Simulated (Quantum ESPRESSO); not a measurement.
Entries from a set of simulations; values are calculated unless marked as measured.

### Bands by layer and vacuum level of the (110) face of CsCl-type AlCo (8-atom slab)

The cell holds 8 atoms: 4 Al and 4 Co. Its edges and angles: a = 2.819 Å, b = 3.987 Å, c = 21.981 Å, α = 90.0°, β = 90.0°, γ = 90.0°. It derives from AlCo. How the cell was made: stoichiometric; both faces alike; atoms in the cell: 8.; then relaxed. Regions: L1, 2 atoms (1 Al and 1 Co); L2, 2 atoms (1 Al and 1 Co); L3, 2 atoms (1 Al and 1 Co); rest, 2 atoms (1 Al and 1 Co). Vacuum lies along c.

| Quantity | Value |
| --- | --- |
| method | DFT, PBEsol, plane waves, ultrasoft GBRV pseudopotentials, scalar-relativistic |
| program | Quantum ESPRESSO 7.5 |
| settings of one run | cutoff 544.2 eV, 14×10×1 k-mesh, fd occupations, smearing width 0.05 eV, gbrv-pbesol-1.5, 50 bands, photon energies (21.2, 40.8, 600, 1486.7, 8047.8) eV, gaussian fwhm 0.3 eV, lorentzian fwhm at zero 0.2 eV, lorentzian slope 0.03 eV per eV, sample temperature 300 K, light unpolarised, analyser angle 45 deg from the beam (unpolarised) or the polarisation (linear), emission gaussian fwhm 0.8 eV, DOS method Gaussian, starting moments 0 2 0 2 0 2 0 2 μB |
| work function | 4.96 eV |
| Co 3d centre of the filled part above −10 eV, from the plotted curve, layer 1 | -1.38 eV |
| Co 3d centre of the filled part above −10 eV, from the plotted curve, layer 3 | -1.72 eV |

The Fermi level of the (110) face of CsCl-type AlCo (8-atom slab) lies 4.96 eV below the vacuum. Only the strongest levels a point were stored, too few to count surface states.

Measured cost of this study's runs, whether or not they are used above (AlCo, 8 atoms, cutoff 544.2 eV), on shared hosts:

| program | run | level | k-mesh | hardware | wall time |
| --- | --- | --- | --- | --- | --- |
| Quantum ESPRESSO's pw.x | relaxation of atoms | PBEsol, spin-polarised | 10×8×1 | 4 MPI ranks of Arm Neoverse V1 | 28 min |
| Quantum ESPRESSO's pw.x | SCF | PBEsol, spin-polarised | 14×10×1 | 4 MPI ranks of Arm Neoverse V1 | 7.4 min |
| Quantum ESPRESSO's pp.x and average.x | post-processing | PBEsol | 14×10×1 | 1 thread of Arm Neoverse V1 | 2 s |
| Quantum ESPRESSO's projwfc.x | projections | PBEsol | 14×10×1 | 4 MPI ranks of Arm Neoverse V1 | 4.8 s |
| Quantum ESPRESSO's pw.x | bands at fixed density | PBEsol, spin-polarised | – | 4 MPI ranks of Arm Neoverse V1 | 1.9 min |

Each time is that of one step. Some steps read the files of earlier runs, which need not all be listed here.

[Hosts, paths, dates, database ids (printed as entryN), source tags and the programs' standing remarks are cut or masked in the printed files.]

[Maps of the electrostatic potential energy from the unnamed code leave out the sawtooth potential of an applied field or a dipole correction, so their vacuum need not be flat; work functions include it.]
